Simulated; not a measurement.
**Angle-resolved view of the (111) face of fcc Pd (6-atom slab)**

Aim: the bands that angle-resolved photoemission would see on the (111) face of fcc Pd (6-atom slab), and the vacuum level.

Program: an electronic-structure code. Level of theory: DFT, PBE, plane-wave PAW, default files, scalar-relativistic, in the first sound run; inputs show where later runs differ. Results are calculated unless marked as measured.

## 1. The starting structure

The structure is cubic, space group Fm-3m (No. 225). The conventional cell has a = 3.893 Å, b = 3.893 Å, c = 3.893 Å, α = 90.00°, β = 90.00°, γ = 90.00°. Pd has 12 Pd at 2.75 Å nearest.

## 2. The crystal that the slab is cut from

The crystal itself, as given and without relaxation, is the reference for what the surface changes.

Contents of input.yaml:

```yaml
crystal:
  lattice:
    - [0.0, 1.9465, 1.9465]
    - [1.9465, 0.0, 1.9465]
    - [1.9465, 1.9465, 0.0]
  atoms:
    - { symbol: Pd, position: [0.0, 0.0, 0.0] }
kpoints:
  mp_grid: { grid: [18, 18, 18] }
scf:
  occupations: { method: fermi_dirac, width: 0.05 }
  n_extra_bands: 12
hamiltonian:
  xc: pbe
  pseudopotentials: { kind: paw }
output:
  forces: true
  stress: true
  efg: { contact_densities: true }
  dos:
    projected: true
    de: 0.05
    e_range: [-30, 12]
    nscf_kmesh: { grid: [24, 24, 24] }
```

Launch:

```
$ dft run input.yaml --threads 2 --pin off --max-ram 6144MiB --backend cpu --events-out ev --progress --plain --runs-dir out
```

Numbers of over 12 decimals in the logs are rounded to 6 here.

The log of the run:

```text
scf.n_extra_bands = 12 over 9 filled bands (N_el = 18.0): the run solves 21 bands
Pd: output.efg is read without spin–orbit coupling, which moves field gradients at and beside such atoms by some per cent and up to a factor of two; PAW files take it under magnetization.noncollinear and magnetization.spin_orbit
Engine: dft, aarch64-unknown-linux-gnu
Pseudopotentials: kind: paw
Pseudopotential: Pd, paw, valence charge 18, recommended cutoff 420 eV (normal), Pd.paw
Functional definition: PBE
  parameter kappa = 0.804
  parameter beta = 0.066725
  exchange = pbe_x(kappa = kappa, mu = beta*pi^2/3)
  correlation = pbe_c(beta = beta)
Crystal: 1 atoms, lattice volume = 14.750 Å³
Basis set: ecut = 420 eV, 283 PW (Γ), exchange–correlation on 40×40×40 points (8 copies of the dense FFT grid, shifted against one another)
Bands: 21, of which v1, the nominal top of the filled ones, is band 9 counted from 1 (8 counted from 0)
Symmetry: 48 space group operations
Space group: Fm-3m (ITA 225), of the structure as read, at distance tolerance 2.5e-5 Å
k-points: 195 of 5832
Non-local potential: Pd, projectors of the file, l = 0: 2, l = 1: 2, l = 2: 2, l = 3: 1
PAW form: soft (Blöchl's): semilocal exchange-correlation on the pseudo side does not see the compensation charge
PAW one-centre angular grid: Pd, 590 points (default); XC on 64 Gauss nodes
Initial density: superposition of atomic densities (neutral atoms: chi_scale 0, normalization atom), corrected by the library's trained network
Initial wavefunctions: pseudopotential atomic-orbital guess
Functional: x = pbe(κ = 0.804, μ = 0.219515), c = pbe(β = 0.066725)
SCF iter   1: F=—  HF=-6972.849435 eV  |F-HF|=—  |Δ(HF+E_count)|=         —  Δρ=4.26e-3  dr2=1.60e-3  ethr=1.77e-3  ⟨swp⟩=5.4  Hψ=20365  notcnv=0  defer=604
preconditioner: auto → none  [metal: Δε(μ)=0.008 eV  Ē_g=27.953 eV  σ=0.050 eV  W_gap=0.04  n_scr=8 (ndim 8)  ℏωp=30.6 eV  f_vac=0.000  D(μ)=2.25/eV (n_scr^D=26)  sad-step TF]
SCF iter   2: F=—  HF=-6972.849257 eV  |F-HF|=—  |Δ(HF+E_count)|=   1.78e-4  Δρ=1.89e-3  dr2=1.77e-4  ethr=8.91e-6  ⟨swp⟩=1.3  Hψ=5729  notcnv=0  defer=1047
SCF iter   3: F=—  HF=-6972.849343 eV  |F-HF|=—  |Δ(HF+E_count)|=   8.69e-5  Δρ=5.41e-4  dr2=2.23e-5  ethr=9.86e-7  ⟨swp⟩=1.0  Hψ=2851  notcnv=0  defer=1047
SCF iter   4: F=—  HF=-6972.849348 eV  |F-HF|=—  |Δ(HF+E_count)|=   4.94e-6  Δρ=5.60e-5  dr2=1.63e-7  ethr=1.24e-7  ⟨swp⟩=2.4  Hψ=3818  notcnv=0  defer=1047
iter 5 did not close the SCF: its close was put off for the readings that it lacked (scf_convergence_deferred on its scf_iter line)
SCF iter   5: F=-6972.849349 eV  HF=-6972.849349 eV  |F-HF|=3.80e-9  |Δ(HF+E_count)|=   1.26e-7  Δρ=8.00e-6  dr2=6.60e-9  ethr=9.08e-10  ⟨swp⟩=2.2  Hψ=4459  notcnv=0  defer=1047
SCF iter   6: F=-6972.849349 eV  HF=-6972.849349 eV  |F-HF|=6.28e-11  |Δ(HF+E_count)|=   1.53e-9  Δρ=1.40e-6  dr2=1.53e-10  ethr=3.66e-11  ⟨swp⟩=7.1  Hψ=17454  notcnv=0
SCF 1 converged in 6 iterations: F = -6972.849349 eV  dr2 = 1.53e-10
  greatest PAW one-centre occupation: 0.999 electrons in one spin orbital (limit 2), on the Pd atom at site 0 (counted from 0), in its partial waves of l = 0
NSCF: frozen V_eff on 413 k-points
SCF converged after 6 iterations
Free energy (F): -6972.849349 eV
Harris-Foulkes:  -6972.849349 eV  (|F-HF|=6.28e-11)
Internal energy: -6972.831296 eV  (E = F + TS)
E sigma→0 (E₀):  -6972.840322 eV
Entropy (-TS):   -0.018053 eV (-18.053 meV/atom)
Fermi energy:    19.821752 eV
--- Per-component energies (eV) ---
  E_band       = -136.409495
  E_kinetic    = 514.030201
  E_local      = -1748.862032  (includes V_loc(G=0)·N_el)
  E_nonlocal   = 217.106812
  E_hartree    = 711.316569
  E_xc         = -168.899116
  E_vxc        = -211.936504  (∫ρ·V_xc dr)
  E_paw        = -3750.207521  (= ΣΔE_a)
  E_vpaw       = -329.381899  (= ΣTr[D̂ρ^β])
  E_aug_tail   = 0.000238  (compensation charges beyond the density's cutoff)
  E_ewald      = -2747.316447
  E_smearing   = -0.018053  (= −TS)
  E_closure    = -0.000000  (closes the sum)
  Σ components = -6972.849349   (vs F -6972.849349, Δ=0.00e0)
--- Forces (eV/Å), atoms counted from 1 ---
  atom   1  Pd     0.00000000     0.00000000    -0.00000000
  max |Σ_I F_I| component: 5.55e-32 eV/Å
--- Stress (GPa, compression-positive) ---
        7.092858      -0.000000       0.000000
        0.000000       7.092858       0.000000
       -0.000000      -0.000000       7.092858
  P = ⅓ Tr σ = 7.0929 GPa (70.929 kbar)
--- PAW observables at the nuclei: V_zz in 10²¹ V/m², potentials from the cell's mean, atoms counted from 1 ---
  atom   1  Pd V_zz =    +0.000000   η = 0.0000   by run symmetry: forbidden
            electrostatic potential = -7255.784630 V   contact ρ = 865655.021543 e/Å³
--- Band table (eV; the first three rows and the last of 195) ---
  k-point 0: bands = [... 5 lower, 16.9754, 16.9754, 16.9754, 18.5876, 18.5876, 36.8386, 41.5460, 41.5460, ... 8 higher]
  k-point 1: bands = [... 5 lower, 16.9351, 17.0148, 17.0148, 18.5685, 18.5685, 36.9588, 40.8237, 41.6769, ... 8 higher]
  k-point 2: bands = [... 5 lower, 16.8347, 17.1174, 17.1174, 18.5286, 18.5286, 37.2319, 39.3326, 42.0496, ... 8 higher]
  k-point 194: bands = [... 5 lower, 16.0773, 16.8223, 18.5436, 20.1133, 27.9768, 29.4614, 30.1782, 31.4541, ... 8 higher]
```

It took 4.5 s on 2 threads of Arm Neoverse V1, shared host; peak memory 0.35 GiB.

Numbers from this step:

- free energy: -6972.8493 eV
- energy at zero smearing: -6972.8403 eV
- smearing term TS: 0.01805 eV
- Fermi energy: 19.82 eV
- symmetry operations: 48
- pressure: 7.093 GPa
- zero of energy: Fermi level
- share of occupied states in no projected shell: 0.063 of the occupied states in the window
- DOS at the Fermi level: 2.371 states/eV/cell

This run's widths, added to any smearing of the DOS itself: Gaussian 0.3 eV, Lorentzian 0.1 eV. Intensity against binding energy, zero at the Fermi level; values in % of the maximum within 13 eV:

| binding energy (eV) | 21.2 eV | 60 eV | 1486.7 eV | 5414.7 eV | 9251.7 eV |
| --- | --- | --- | --- | --- | --- |
| -1.0 | 1.06 | 1.06 | 1.06 | 1.06 | 1.06 |
| -0.5 | 2.72 | 2.72 | 2.72 | 2.72 | 2.72 |
| 0.0 | 49.4 | 49.4 | 49.4 | 49.3 | 49.3 |
| 0.5 | 64.6 | 64.5 | 64.6 | 64.6 | 64.7 |
| 1.0 | 62.8 | 62.7 | 62.8 | 62.8 | 62.9 |
| 1.5 | 71.1 | 71.1 | 71.1 | 71.2 | 71.3 |
| 2.0 | 63.5 | 63.4 | 63.5 | 63.5 | 63.6 |
| 2.5 | 96.9 | 96.9 | 96.9 | 96.9 | 96.9 |
| 3.0 | 70.7 | 70.7 | 70.7 | 70.7 | 70.8 |
| 3.5 | 61.8 | 61.8 | 61.8 | 61.7 | 61.7 |
| 4.0 | 59.0 | 59.0 | 59.0 | 58.9 | 58.9 |
| 4.5 | 78.8 | 78.8 | 78.9 | 79.1 | 79.4 |
| 5.0 | 48.3 | 48.2 | 48.4 | 48.9 | 49.5 |
| 5.5 | 7.38 | 7.31 | 7.46 | 7.84 | 8.24 |
| 6.0 | 1.86 | 1.80 | 1.91 | 2.20 | 2.49 |
| 6.5 | 0.870 | 0.829 | 0.908 | 1.11 | 1.32 |
| 7.0 | 0.498 | 0.481 | 0.514 | 0.601 | 0.686 |
| 7.5 | 0.342 | 0.341 | 0.344 | 0.351 | 0.359 |
| 8.0 | 0.262 | 0.262 | 0.263 | 0.266 | 0.269 |
| 8.5 | 0.209 | 0.209 | 0.210 | 0.211 | 0.213 |

The spectra weight each projected shell by its atomic cross section (Dirac–Hartree–Slater) and angular factor, for linear light with the analyser at 54.7° from the polarisation. Broadening, on top of any smearing of the DOS itself: a Gaussian of 0.3 eV and a Lorentzian of 0.1 eV plus 0 times the binding energy (full widths), Fermi edge at 300 K. Curves are cut 10 eV under the photon energy, above any shell that the free atom's threshold puts out of reach, or at the lower edge of the window: 8.7 eV at 21.2 eV, 8.7 eV at 60 eV, 8.7 eV at 1486.7 eV, 8.7 eV at 5414.7 eV and 8.7 eV at 9251.7 eV. Dipole terms alone, which is rough above 3 keV; no background, satellites or final-state effects.

How the area divides among the shells (%):

| shell | 21.2 eV | 60 eV | 1486.7 eV | 5414.7 eV | 9251.7 eV |
| --- | --- | --- | --- | --- | --- |
| Pd 4d | 99.9 | 100.0 | 99.7 | 99.1 | 98.4 |

Cross sections used, in Mb an electron:

| shell | 21.2 eV | 60 eV | 1486.7 eV | 5414.7 eV | 9251.7 eV |
| --- | --- | --- | --- | --- | --- |
| Pd 4d | 2.7 | 1.0 | 0.0016 | 2.7e-5 | 3.6e-6 |

At this lattice the functional leaves a pressure of 7.1 GPa, which widens the bands against the functional's own equilibrium. At the Fermi level the DOS is 2.37 states/eV a cell, and on the broadened curves Pd 4d holds 96 % of the total there.

## 3. Relaxation

System of this step: Pd. The cell holds 6 atoms: 6 Pd. Its edges and angles: a = 2.753 Å, b = 2.753 Å, c = 24.238 Å, α = 90.0°, β = 90.0°, γ = 60.0°. It derives from Pd. How the cell was made: stoichiometric; both faces alike. Regions: L1, 1 atom (1 Pd); L2, 1 atom (1 Pd); L3, 1 atom (1 Pd); mid, 1 atom (1 Pd); rest, 2 atoms (2 Pd). Vacuum lies along c.

The cut or typed positions aren't at rest, and spectra shift with geometry, so the relaxation comes first. 2 atoms are held to stand for the bulk.

Contents of input.yaml:

```yaml
crystal:
  lattice:
    - [2.7527666992, 0.0, 0.0]
    - [1.3763833496, 2.3839658922, 0.0]
    - [0.0, 0.0, 24.2381229898]
  atoms:
    - { symbol: Pd, position: [0.0, 0.0, 0.731827419] }
    - { symbol: Pd, position: [0.333333333, 0.333333333, 0.639096451] }
    - { symbol: Pd, position: [0.666666667, 0.666666667, 0.546365484] }
    - { symbol: Pd, position: [0.0, 0.0, 0.453634516] }
    - { symbol: Pd, position: [0.333333333, 0.333333333, 0.360903549] }
    - { symbol: Pd, position: [0.666666667, 0.666666667, 0.268172581] }
kpoints:
  mp_grid: { grid: [12, 12, 1] }
scf:
  occupations: { method: fermi_dirac, width: 0.05 }
  n_extra_bands: 8
hamiltonian:
  xc: pbe
  pseudopotentials: { kind: paw }
output:
  forces: true
  write_potential: true
  volumetric_format: []
relax:
  f_tol: 0.03
  max_steps: 45
  constraints: [{ sites: [2, 3] }]
```

The log of the run:

```text
[...]
Crystal: 6 atoms, lattice volume = 159.063 Å³
Basis set: ecut = 420 eV, 3135 PW (Γ), exchange–correlation on 40×40×360 points (8 copies of the dense FFT grid, shifted against one another)
Bands: 62, of which v1, the nominal top of the filled ones, is band 54 counted from 1 (53 counted from 0)
Symmetry: 12 space group operations
[...]
k-points: 19 of 144
[...]
SCF iter   1: F=—  HF=-41836.053285 eV  |F-HF|=—  |Δ(HF+E_count)|=         —  Δρ=1.68e-2  dr2=5.30e0  ethr=1.77e-3  ⟨swp⟩=7.4  Hψ=4512  notcnv=0  defer=1
[...]
SCF iter   8: F=-41836.001128 eV  HF=-41836.001146 eV  |F-HF|=1.83e-5  |Δ(HF+E_count)|=   2.34e-6  Δρ=6.87e-5  dr2=1.99e-5  ethr=2.08e-8  ⟨swp⟩=12.4  Hψ=10673  notcnv=0
SCF 1 converged in 8 iterations: F = -41836.001128 eV  dr2 = 1.99e-5
[...]
relax step   1: F+E_penalty+E_count = -41836.00112764 eV  Δ(F+E_penalty+E_count) = +0.000e0 eV  max|allowed force component| = 3.301e-1 eV/Å  Δτ_max = 0.0000 Å  (8 SCF iters, dr2 threshold 2.25e-5 eV, accepted)
[...]
iter 1 solved again at ethr=2.72e-4 eV; its pass at ethr=3.10e-3 eV (dr2=2.94e-1 eV) is discarded
[...]
SCF iter   8: F=-41836.027920 eV  HF=-41836.027922 eV  |F-HF|=1.91e-6  |Δ(HF+E_count)|=   1.79e-7  Δρ=2.03e-5  dr2=2.40e-6  ethr=6.31e-9  ⟨swp⟩=11.0  Hψ=9435  notcnv=0
SCF 2 converged in 8 iterations: F = -41836.027920 eV  dr2 = 2.40e-6
relax step   2: F+E_penalty+E_count = -41836.02792011 eV  Δ(F+E_penalty+E_count) = -2.679e-2 eV  max|allowed force component| = 1.217e-1 eV/Å  Δτ_max = 0.1524 Å  (8 SCF iters, dr2 threshold 6.81e-6 eV, accepted)
SCF iter   1: F=—  HF=-41836.039699 eV  |F-HF|=—  |Δ(HF+E_count)|=         —  Δρ=5.12e-3  dr2=5.58e-2  ethr=2.18e-4  ⟨swp⟩=4.7  Hψ=2773  notcnv=0  defer=21
[...]
SCF iter   9: F=-41836.032180 eV  HF=-41836.032181 eV  |F-HF|=1.61e-7  |Δ(HF+E_count)|=   1.08e-7  Δρ=5.62e-6  dr2=2.21e-7  ethr=8.57e-10  ⟨swp⟩=10.2  Hψ=8785  notcnv=0
SCF 3 converged in 9 iterations: F = -41836.032180 eV  dr2 = 2.21e-7
relax step   3: F+E_penalty+E_count = -41836.03218035 eV  Δ(F+E_penalty+E_count) = -4.260e-3 eV  max|allowed force component| = 1.137e-2 eV/Å  Δτ_max = 0.0447 Å  (9 SCF iters, dr2 threshold 9.25e-7 eV, accepted)
[...]
SCF iter   2: F=-41836.032180 eV  HF=-41836.032181 eV  |F-HF|=7.91e-8  |Δ(HF+E_count)|=   4.51e-6  Δρ=5.81e-6  dr2=9.06e-8  ethr=9.26e-11  ⟨swp⟩=8.1  Hψ=8519  notcnv=0
SCF 4 converged in 2 iterations: F = -41836.032180 eV  dr2 = 9.06e-8
relax step   4: F+E_penalty+E_count = -41836.03218048 eV  Δ(F+E_penalty+E_count) = -1.329e-7 eV  max|allowed force component| = 1.115e-2 eV/Å  Δτ_max = 0.0000 Å  (2 SCF iters, accepted)
NSCF: frozen V_eff on 19 k-points
the band table was solved once a step of the walk had ended and its energy, with any forces and stress, was formed, with the checks that follow a solve (5599 applications of the Hamiltonian). They found nothing against the state; the energy, forces and stress were not computed again (output.eigenvalues in the input reference)
WARN: The output density's exchange-correlation potential varies sharply where the density is thin. Do not read a vacuum level from v_tot or v_xc, or from such a field of the output density. On a cell that repeats whose density bears no net charge and no dipole along the vacuum's axis use v_es (v_loc + v_h of the components); under efield.dipole_correction with no amplitude use v_es + v_field, which holds any externa [...]
SCF converged after 2 iterations
Free energy (F): -41836.032180 eV
[...]
Internal energy: -41835.910840 eV  (E = F + TS)
E sigma→0 (E₀):  -41835.971510 eV
Entropy (-TS):   -0.121341 eV (-20.223 meV/atom)
Fermi energy:    8.684996 eV
[...]
--- Forces (eV/Å), atoms counted from 1 ---
  atom   1  Pd     0.00000000     0.00000000     0.01115443
  atom   2  Pd     0.00000000     0.00000000    -0.00774537
  atom   3  Pd    -0.00000000     0.00000000     0.25735079
  atom   4  Pd    -0.00000000    -0.00000000    -0.25735079
  atom   5  Pd     0.00000000    -0.00000000     0.00774537
  atom   6  Pd     0.00000000     0.00000000    -0.01115443
  max |Σ_I F_I| component: 1.73e-17 eV/Å
--- Band table (eV; the first three rows and the last of 19) ---
  k-point 0: bands = [... 50 lower, 7.7894, 7.7894, 7.9107, 8.1461, 8.1461, 8.4652, 8.4652, 8.6201, ... 4 higher]
  k-point 1: bands = [... 50 lower, 7.5900, 7.7890, 7.8599, 8.0237, 8.1450, 8.2267, 8.4668, 8.6294, ... 4 higher]
  k-point 2: bands = [... 50 lower, 7.4668, 7.5447, 7.7907, 7.9110, 8.1359, 8.4665, 8.6515, 8.7069, ... 4 higher]
  k-point 18: bands = [... 50 lower, 8.3343, 8.4710, 8.4710, 8.5211, 14.8772, 14.9190, 14.9190, 15.3364, ... 4 higher]
--- Relaxed structure (4 steps of the walk, 4 accepted, 0 SCFs on fresh bases) ---
  F+E_penalty+E_count = -41836.03218048 eV   max|allowed force component| = 1.115e-2 eV/Å
  atoms:
    - { symbol: Pd, position: [0, 0, 0.736270] }
    - { symbol: Pd, position: [0.333333, 0.333333, 0.641014] }
    - { symbol: Pd, position: [0.666667, 0.666667, 0.546365] }
    - { symbol: Pd, position: [0.0, 0.0, 0.453635] }
    - { symbol: Pd, position: [0.333333, 0.333333, 0.358986] }
    - { symbol: Pd, position: [0.666667, 0.666667, 0.263730] }
```

The job ended after 19 s (2 threads; peak memory 0.49 GiB; 38 s of CPU time).

The steps of the relaxation:

| step | energy less that of the first step (eV) | largest force component (eV/Å) |
| --- | --- | --- |
| 1 | 0.0000 | 0.3301 |
| 2 | -0.0268 | 0.1217 |
| 3 | -0.0311 | 0.0114 |
| 4 | -0.0311 | 0.0112 |

Forces are held to the 12 operations that the run works with; a distortion that breaks them can't arise in this run.

The atoms that moved most (Å):

| atom | dx | dy | dz | length |
| --- | --- | --- | --- | --- |
| Pd6 | 0.000 | 0.000 | -0.108 | 0.108 |
| Pd1 | 0.000 | 0.000 | 0.108 | 0.108 |
| Pd5 | 0.000 | 0.000 | -0.046 | 0.046 |
| Pd2 | 0.000 | 0.000 | 0.046 | 0.046 |

The relaxed structure:

```xyz
6
Lattice="2.7528 0.0000 0.0000 1.3764 2.3840 0.0000 0.0000 0.0000 24.2381" Properties=species:S:1:pos:R:3
Pd    0.0000    0.0000   17.8458
Pd    1.3764    0.7947   15.5370
Pd    2.7528    1.5893   13.2429
Pd    0.0000    0.0000   10.9952
Pd    1.3764    0.7947    8.7011
Pd    2.7528    1.5893    6.3923
```

Numbers from this step:

* free energy: -41836.0322 eV
* energy at zero smearing: -41835.9715 eV
* smearing term TS: 0.1213 eV
* Fermi energy: 8.685 eV
* symmetry operations: 12
* work function, upper face: 5.240 eV
* work function, lower face: 5.240 eV

The relaxation ends 5.2 meV an atom lower, with a largest force component of 0.011 eV/Å on the free atoms.

[end of part 1 of 3]

[Logs are printed without paths, hosts, clocks, repeated set-up lines and the standing remarks that a program may print on its own settings, such as how far it seeks lower states.]

[Hosts, paths, dates, database ids (printed as entryN), source tags and the programs' standing remarks are cut or masked in the printed files.]

[Maps of the electrostatic potential energy from the program leave out the sawtooth potential of an applied field or a dipole correction, so their vacuum need not be flat; work functions include it.]
